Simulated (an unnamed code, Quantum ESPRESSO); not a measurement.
## P (Cmce): zone-centre phonons

Aim: the zone-centre modes of P (Cmce).

Main program and level: Quantum ESPRESSO 7.5; DFT LDA, scalar-relativistic, plane waves, PseudoDojo norm-conserving pseudopotentials.

The experiments to compare with:

“Access and in situ Growth of Phosphorene-Precursor Black Phosphorus” (2014, arxiv:1406.7275) quotes from earlier work for P, orthorhombic black phosphorus (A17) (earlier preparation with Au, Sn and SnI4): lattice constant a (a, Cmce setting, earlier report) 3.3164 ± 0.0001 Å [Earlier literature value quoted for comparison; sample form and measurement conditions …]; lattice constant b (b, Cmce setting, stacking direction, earlier report) 10.484 ± 0.002 Å [Earlier literature value quoted for comparison; sample form and measurement conditions …]; lattice constant c (c, Cmce setting, earlier report) 4.379 ± 0.001 Å [Earlier literature value quoted for comparison; sample form and measurement conditions …].

For P, orthorhombic black phosphorus (bulk crystal grown by vapour transport with SnI4/Sn mineralizer), “Revisiting the Growth of Black Phosphorus in Sn-I Assisted Reactions” (2019, pmc:6362402) gives, by Raman spectroscopy, 532 nm laser: Raman mode (A_g^1) about 361 cm⁻¹; Raman mode (A_g^2) about 466 cm⁻¹.

## 1. The structure

It takes space group Cmce (No. 64, orthorhombic). Conventional cell: a = 3.316 Å, b = 10.484 Å, c = 4.379 Å, α = 90.00°, β = 90.00°, γ = 90.00°. Nearest to P lie 3 P at 2.22 to 2.24 Å.

## 2. A first look

Before anything dear is run, a loose run with smearing shows whether this is a metal and how far the cell is from rest.

Input file probe.in:

```
&control
   calculation = 'scf'
   prefix = 'x'
   outdir = './tmp'
   pseudo_dir = './pseudo'
   tprnfor = .true.
   tstress = .true.
   verbosity = 'high'
/
&system
   ibrav = 0
   nat = 4
   ntyp = 1
   ecutwfc = 48.0
   occupations = 'smearing'
   smearing = 'gaussian'
   degauss = 0.01
/
&electrons
   conv_thr = 1.0d-07
   mixing_beta = 0.7
   electron_maxstep = 100
/
ATOMIC_SPECIES
 P      30.9738  P.upf
CELL_PARAMETERS angstrom
     1.658200000   -5.242000000    0.000000000
     1.658200000    5.242000000    0.000000000
     0.000000000    0.000000000    4.379300000
ATOMIC_POSITIONS crystal
 P      0.898380000   0.101620000   0.080680000
 P      0.601620000   0.398380000   0.580680000
 P      0.101620000   0.898380000   0.919320000
 P      0.398380000   0.601620000   0.419320000
K_POINTS automatic
 6 6 4 0 0 0
```

Launch:

```bash
$ OMP_NUM_THREADS=1 mpirun -n 8 pw.x -nk 8 -in probe.in > probe.out
```

The program printed:

```text
[banners, grids, parts of the stress and lines that vanish by symmetry left out]
Program PWSCF v.7.5
     Message from routine setup:
     using ibrav=0 with symmetry is DISCOURAGED, use correct ibrav instead
[...]
kinetic-energy cutoff     =      48.0000  Ry
     charge density cutoff     =     192.0000  Ry
     scf convergence threshold =      1.0E-07
[...]
Exchange-correlation= SLA  PW   NOGX NOGC
                           (   1   4   0   0   0   0   0)
[...]
8 Sym. Ops., with inversion, found ( 4 have fractional translation)
[...]
(     0          1          0      )
                  (     0          0          1      )
[...]
(  0.0000000  1.0000000  0.0000000 )
                  (  0.0000000  0.0000000  1.0000000 )
[...]
(     0         -1          0      )       (  0.5000000 )
[...]
(     0          0          1      )
[...]
( -0.0000000  1.0000000  0.0000000 )
                  (  0.0000000  0.0000000  1.0000000 )
[...]
number of k points=    39  Gaussian smearing, width (Ry)=  0.0100
[...]
End of self-consistent calculation
[...]
the Fermi energy is     7.3550 ev
!    total energy              =     -55.63207705 Ry
[...]
convergence has been achieved in   7 iterations
[...]
atom    1 type  1   force =     0.00000000   -0.00035626    0.00081565
     atom    2 type  1   force =     0.00000000    0.00035626    0.00081565
     atom    3 type  1   force =     0.00000000    0.00035626   -0.00081565
     atom    4 type  1   force =    -0.00000000   -0.00035626   -0.00081565
[...]
Total force =     0.001780     Total SCF correction =     0.000089
[...]
total   stress  (Ry/bohr**3)                   (kbar)     P=      -25.13
[...]
XML data file, charge density, pseudopotentials, collected wavefunctions

   JOB DONE.
```

Run time: 4.5 s. Hardware: 8 MPI ranks of Arm Neoverse V2, shared host; 35 s of CPU time.

Numbers from this step:

- volume per atom: 19.03 Å³
- pressure: -2.513 GPa
- gap on the k-mesh: 0.1121 eV

A gap of 0.11 eV on this mesh is too small to trust, so smearing is kept; the start stands at -2.5 GPa.

## 3. Relaxing the cell and atoms

The relaxation runs at a cutoff a fifth above that of the response, since stress converges more slowly with the basis than frequencies do. Forces and stress are brought to rest with tight thresholds.

Input file relax.in:

```
&control
   calculation = 'vc-relax'
   prefix = 'x'
   outdir = './tmp'
   pseudo_dir = './pseudo'
   tprnfor = .true.
   tstress = .true.
   forc_conv_thr = 2.0d-05
   etot_conv_thr = 1.0d-07
   nstep = 40
/
&system
   ibrav = 0
   nat = 4
   ntyp = 1
   ecutwfc = 58
   occupations = 'smearing'
   smearing = 'gaussian'
   degauss = 0.002
/
&electrons
   conv_thr = 1.0d-11
   mixing_beta = 0.7
   electron_maxstep = 100
/
&ions
/
&cell
   press_conv_thr = 0.2
/
ATOMIC_SPECIES
 P      30.9738  P.upf
CELL_PARAMETERS angstrom
     1.658200000   -5.242000000    0.000000000
     1.658200000    5.242000000    0.000000000
     0.000000000    0.000000000    4.379300000
ATOMIC_POSITIONS crystal
 P      0.898380000   0.101620000   0.080680000
 P      0.601620000   0.398380000   0.580680000
 P      0.101620000   0.898380000   0.919320000
 P      0.398380000   0.601620000   0.419320000
K_POINTS automatic
 10 10 8 0 0 0
```

Launch:

```bash
$ OMP_NUM_THREADS=1 mpirun -n 8 pw.x -nk 8 -in relax.in > relax.out
```

The program printed:

```text
[banners, grids, parts of the stress and lines that vanish by symmetry left out]
[banner, memory and clock lines left out]
Program PWSCF v.7.5

[...]
kinetic-energy cutoff     =      58.0000  Ry
     charge density cutoff     =     232.0000  Ry
     scf convergence threshold =      1.0E-11
[...]
energy convergence thresh.=      1.0E-07
     force convergence thresh. =      2.0E-05
     press convergence thresh. =      2.0E-01
     Exchange-correlation= SLA  PW   NOGX NOGC
                           (   1   4   0   0   0   0   0)
[...]
8 Sym. Ops., with inversion, found ( 4 have fractional translation)
[...]
number of k points=   155  Gaussian smearing, width (Ry)=  0.0020
[...]
End of self-consistent calculation
[...]
the Fermi energy is     7.4948 ev
!    total energy              =     -55.63285901 Ry
[...]
convergence has been achieved in  10 iterations
[...]
atom    1 type  1   force =    -0.00000000   -0.00004476    0.00144686
     atom    2 type  1   force =     0.00000000    0.00004476    0.00144686
     atom    3 type  1   force =    -0.00000000    0.00004476   -0.00144686
     atom    4 type  1   force =     0.00000000   -0.00004476   -0.00144686
     Total force =     0.002895     Total SCF correction =     0.000003
[...]
total   stress  (Ry/bohr**3)                   (kbar)     P=      -26.02
[...]
number of bfgs steps    =   0
[...]
CELL_PARAMETERS (angstrom)
[...]
ATOMIC_POSITIONS (crystal)
P                0.8983822593        0.1016177407        0.0808548329
P                0.6016177407        0.3983822593        0.5808548329
P                0.1016177407        0.8983822593        0.9191451671
P                0.3983822593        0.6016177407        0.4191451671
[...]
New effective cutoffs (rho, wfc):  234.56   58.68
[...]
End of self-consistent calculation
[...]
the Fermi energy is     7.6555 ev
!    total energy              =     -55.63388904 Ry
[...]
convergence has been achieved in   7 iterations
[...]
atom    1 type  1   force =     0.00000000    0.00253592   -0.00228268
     atom    2 type  1   force =     0.00000000   -0.00253592   -0.00228268
     atom    3 type  1   force =     0.00000000   -0.00253592    0.00228268
     atom    4 type  1   force =     0.00000000    0.00253592    0.00228268
     Total force =     0.006824     Total SCF correction =     0.000003
[...]
total   stress  (Ry/bohr**3)                   (kbar)     P=      -15.09
[...]
number of bfgs steps    =   1
[...]
CELL_PARAMETERS (angstrom)
[...]
ATOMIC_POSITIONS (crystal)
[...]
New effective cutoffs (rho, wfc):  238.59   59.73
[...]
End of self-consistent calculation
[...]
the Fermi energy is     7.8508 ev
!    total energy              =     -55.63461471 Ry
[...]
convergence has been achieved in   8 iterations
[...]
atom    1 type  1   force =     0.00000000    0.00516078   -0.00556986
     atom    2 type  1   force =     0.00000000   -0.00516078   -0.00556986
     atom    3 type  1   force =     0.00000000   -0.00516078    0.00556986
     atom    4 type  1   force =    -0.00000000    0.00516078    0.00556986
     Total force =     0.015186     Total SCF correction =     0.000007
[...]
total   stress  (Ry/bohr**3)                   (kbar)     P=       -0.18
[...]
the Fermi energy is     8.5642 ev
!    total energy              =     -55.63672770 Ry
[...]
convergence has been achieved in   7 iterations
[...]
Total force =     0.001079     Total SCF correction =     0.000000
[...]
total   stress  (Ry/bohr**3)                   (kbar)     P=        0.60
[...]
number of bfgs steps    =  13
[...]
the Fermi energy is     8.5642 ev
!    total energy              =     -55.63673122 Ry
[...]
convergence has been achieved in   6 iterations
[...]
Total force =     0.000665     Total SCF correction =     0.000003
[...]
total   stress  (Ry/bohr**3)                   (kbar)     P=        0.43
[...]
number of bfgs steps    =  14
[...]
New effective cutoffs (rho, wfc):  261.48   65.44
[...]
the Fermi energy is     8.5624 ev
!    total energy              =     -55.63673194 Ry
[...]
convergence has been achieved in   6 iterations
[...]
Total force =     0.000231     Total SCF correction =     0.000001
[...]
total   stress  (Ry/bohr**3)                   (kbar)     P=        0.16
[...]
number of bfgs steps    =  15
[...]
CELL_PARAMETERS (angstrom)
[...]
ATOMIC_POSITIONS (crystal)
[...]
New effective cutoffs (rho, wfc):  261.49   65.44
[...]
End of self-consistent calculation
[...]
the Fermi energy is     8.5619 ev
!    total energy              =     -55.63673202 Ry
[...]
convergence has been achieved in   6 iterations
[...]
atom    1 type  1   force =    -0.00000000    0.00001896   -0.00001918
     atom    2 type  1   force =    -0.00000000   -0.00001896   -0.00001918
     atom    3 type  1   force =    -0.00000000   -0.00001896    0.00001918
     atom    4 type  1   force =     0.00000000    0.00001896    0.00001918
     Total force =     0.000054     Total SCF correction =     0.000001
[...]
total   stress  (Ry/bohr**3)                   (kbar)     P=        0.04
[...]
bfgs converged in  17 scf cycles and  16 bfgs steps
[...]
End of BFGS Geometry Optimization
     Final enthalpy           =     -55.6367320169 Ry
     File ./tmp/x.bfgs deleted, as requested
[...]
CELL_PARAMETERS (angstrom)
[...]
ATOMIC_POSITIONS (crystal)
[...]
P                0.1064706848        0.8935293152        0.9290456410
P                0.3935293152        0.6064706848        0.4290456410
[...]
Final scf calculation at the relaxed structure.
[...]
kinetic-energy cutoff     =      58.0000  Ry
     charge density cutoff     =     232.0000  Ry
     scf convergence threshold =      4.9E-13
[...]
press convergence thresh. =      2.0E-01
     Exchange-correlation= SLA  PW   NOGX NOGC
                           (   1   4   0   0   0   0   0)
[...]
8 Sym. Ops., with inversion, found ( 4 have fractional translation)
[...]
number of k points=   155  Gaussian smearing, width (Ry)=  0.0020
[...]
c_bands:  1 eigenvalues not converged
     c_bands:  3 eigenvalues not converged
     c_bands:  1 eigenvalues not converged
     c_bands:  1 eigenvalues not converged
[...]
c_bands:  1 eigenvalues not converged
     c_bands:  1 eigenvalues not converged
[...]
End of self-consistent calculation
[...]
the Fermi energy is     8.5619 ev
!    total energy              =     -55.63672071 Ry
[...]
convergence has been achieved in  11 iterations
[...]
atom    1 type  1   force =     0.00000000    0.00001955   -0.00002079
     atom    2 type  1   force =    -0.00000000   -0.00001955   -0.00002079
     atom    3 type  1   force =    -0.00000000   -0.00001955    0.00002079
     atom    4 type  1   force =     0.00000000    0.00001955    0.00002079
     Total force =     0.000057     Total SCF correction =     0.000000
[...]
total   stress  (Ry/bohr**3)                   (kbar)     P=        0.04
[...]
XML data file, charge density, pseudopotentials, collected wavefunctions
```

The job ended after 6.9 min (8 MPI ranks; 55 min of CPU time).

Relaxation path:

| step | energy less that of the first step (eV) | largest force (eV/Å) | pressure (GPa) | volume (Å³) |
| --- | --- | --- | --- | --- |
| 1 | 0.0000 | 0.0372 | -2.60 | 76.13 |
| 2 | -0.0140 | 0.0877 | -1.51 | 75.13 |
| 3 | -0.0239 | 0.1952 | -0.02 | 73.62 |
| 4 | -0.0275 | 0.1751 | 0.20 | 73.12 |
| 5 | -0.0327 | 0.1164 | 0.24 | 72.51 |
| 6 | -0.0384 | 0.0438 | 0.13 | 71.73 |
| 7 | -0.0442 | 0.0618 | -0.04 | 70.70 |
| 8 | -0.0485 | 0.1049 | -0.03 | 69.49 |
| 9 | -0.0508 | 0.0812 | -0.06 | 69.21 |
| 10 | -0.0524 | 0.0200 | -0.06 | 69.23 |
| 11 | -0.0525 | 0.0117 | -0.01 | 69.24 |
| 12 | -0.0525 | 0.0134 | 0.03 | 69.23 |
| 13 | -0.0526 | 0.0147 | 0.05 | 69.23 |
| 14 | -0.0526 | 0.0139 | 0.06 | 69.22 |
| 15 | -0.0527 | 0.0086 | 0.04 | 69.22 |
| 16 | -0.0527 | 0.0030 | 0.02 | 69.22 |
| 17 | -0.0527 | 0.0007 | 0.00 | 69.22 |
| 18 | -0.0525 | 0.0007 | 0.00 | 69.22 |

| conventional cell, symmetrised | before | after | change |
| --- | --- | --- | --- |
| a (Å) | 3.316 | 3.306 | -0.3 % |
| b (Å) | 10.484 | 10.160 | -3.1 % |
| c (Å) | 4.379 | 4.121 | -5.9 % |
| volume (Å³/atom) | 19.03 | 17.30 | -9.1 % |

The atoms that moved most (Å, as changes of fractional coordinates times the final cell):

| atom | dx | dy | dz | length |
| --- | --- | --- | --- | --- |
| P3 | 0.000 | -0.049 | 0.040 | 0.064 |
| P1 | 0.000 | 0.049 | -0.040 | 0.064 |
| P2 | 0.000 | -0.049 | -0.040 | 0.064 |
| P4 | 0.000 | 0.049 | 0.040 | 0.064 |

The relaxed structure:

```cif
data_structure
_symmetry_space_group_name_H-M 'P 1'
_symmetry_Int_Tables_number 1
_cell_length_a 5.3422
_cell_length_b 5.3422
_cell_length_c 4.1211
_cell_angle_alpha 90.000
_cell_angle_beta 90.000
_cell_angle_gamma 143.950
_cell_volume 69.22
loop_
_atom_site_label
_atom_site_type_symbol
_atom_site_fract_x
_atom_site_fract_y
_atom_site_fract_z
_atom_site_occupancy
P1 P 0.89353 0.10647 0.07095 1
P2 P 0.60647 0.39353 0.57095 1
P3 P 0.10647 0.89353 0.92905 1
P4 P 0.39353 0.60647 0.42905 1
```

The last row of the table of steps is pw.x's closing run on a basis chosen anew for the final cell, so its energy can jump.

Numbers from this step:

```yaml
volume_per_atom: 17.30 Å³
pressure: 0.004333 GPa
```

The volume changes by -9.1 % from the cell with which this run began.

## 4. Self-consistent run for the response

The response is built on this ground state, so it is converged far tighter than an energy would need. Smearing stays on, as the first look found no gap above 0.3 eV.

Input file scf.in:

```
&control
   calculation = 'scf'
   prefix = 'x'
   outdir = './tmp'
   pseudo_dir = './pseudo'
   tprnfor = .true.
   tstress = .true.
/
&system
   ibrav = 0
   nat = 4
   ntyp = 1
   ecutwfc = 48.0
   occupations = 'smearing'
   smearing = 'gaussian'
   degauss = 0.002
/
&electrons
   conv_thr = 1.0d-12
   mixing_beta = 0.7
   electron_maxstep = 100
/
ATOMIC_SPECIES
 P      30.9738  P.upf
CELL_PARAMETERS angstrom
     1.653076324   -5.080037783    0.000000000
     1.653076324    5.080037783    0.000000000
     0.000000000    0.000000000    4.121099877
ATOMIC_POSITIONS crystal
 P      0.893529315   0.106470685   0.070954359
 P      0.606470685   0.393529315   0.570954359
 P      0.106470685   0.893529315   0.929045641
 P      0.393529315   0.606470685   0.429045641
K_POINTS automatic
 12 12 8 0 0 0
```

Launch:

```bash
$ OMP_NUM_THREADS=1 mpirun -n 8 pw.x -nk 8 -in scf.in > scf.out
```

The program printed:

```text
[banners, grids, parts of the stress and lines that vanish by symmetry left out]
[banner, memory and clock lines left out]
Program PWSCF v.7.5

[...]
kinetic-energy cutoff     =      48.0000  Ry
     charge density cutoff     =     192.0000  Ry
     scf convergence threshold =      1.0E-12
[...]
Exchange-correlation= SLA  PW   NOGX NOGC
                           (   1   4   0   0   0   0   0)
[...]
8 Sym. Ops., with inversion, found ( 4 have fractional translation)
[...]
number of k points=   215  Gaussian smearing, width (Ry)=  0.0020
[...]
End of self-consistent calculation
[...]
the Fermi energy is     8.5120 ev
!    total energy              =     -55.63673491 Ry
[...]
convergence has been achieved in  11 iterations
[...]
atom    1 type  1   force =    -0.00000000   -0.00032002   -0.00003210
     atom    2 type  1   force =     0.00000000    0.00032002   -0.00003210
     atom    3 type  1   force =    -0.00000000    0.00032002    0.00003210
     atom    4 type  1   force =     0.00000000   -0.00032002    0.00003210
     Total force =     0.000643     Total SCF correction =     0.000001
[...]
total   stress  (Ry/bohr**3)                   (kbar)     P=        0.36
[...]
XML data file, charge density, pseudopotentials, collected wavefunctions
```

The job ended after 26 s (8 MPI ranks).

This step gave:

```
pressure : 0.036 GPa
```

The cell stands at 0.036 GPa, close enough for phonons.

[end of part 1 of 3]

[Host names and launcher messages were left out of these logs when they were recorded.]

[Logs are printed without paths, hosts, clocks, repeated set-up lines and the standing remarks that a program may print on its own settings, such as how far it seeks lower states.]

[Hosts, paths, dates, database ids (printed as entryN), source tags and the programs' standing remarks are cut or masked in the printed files.]
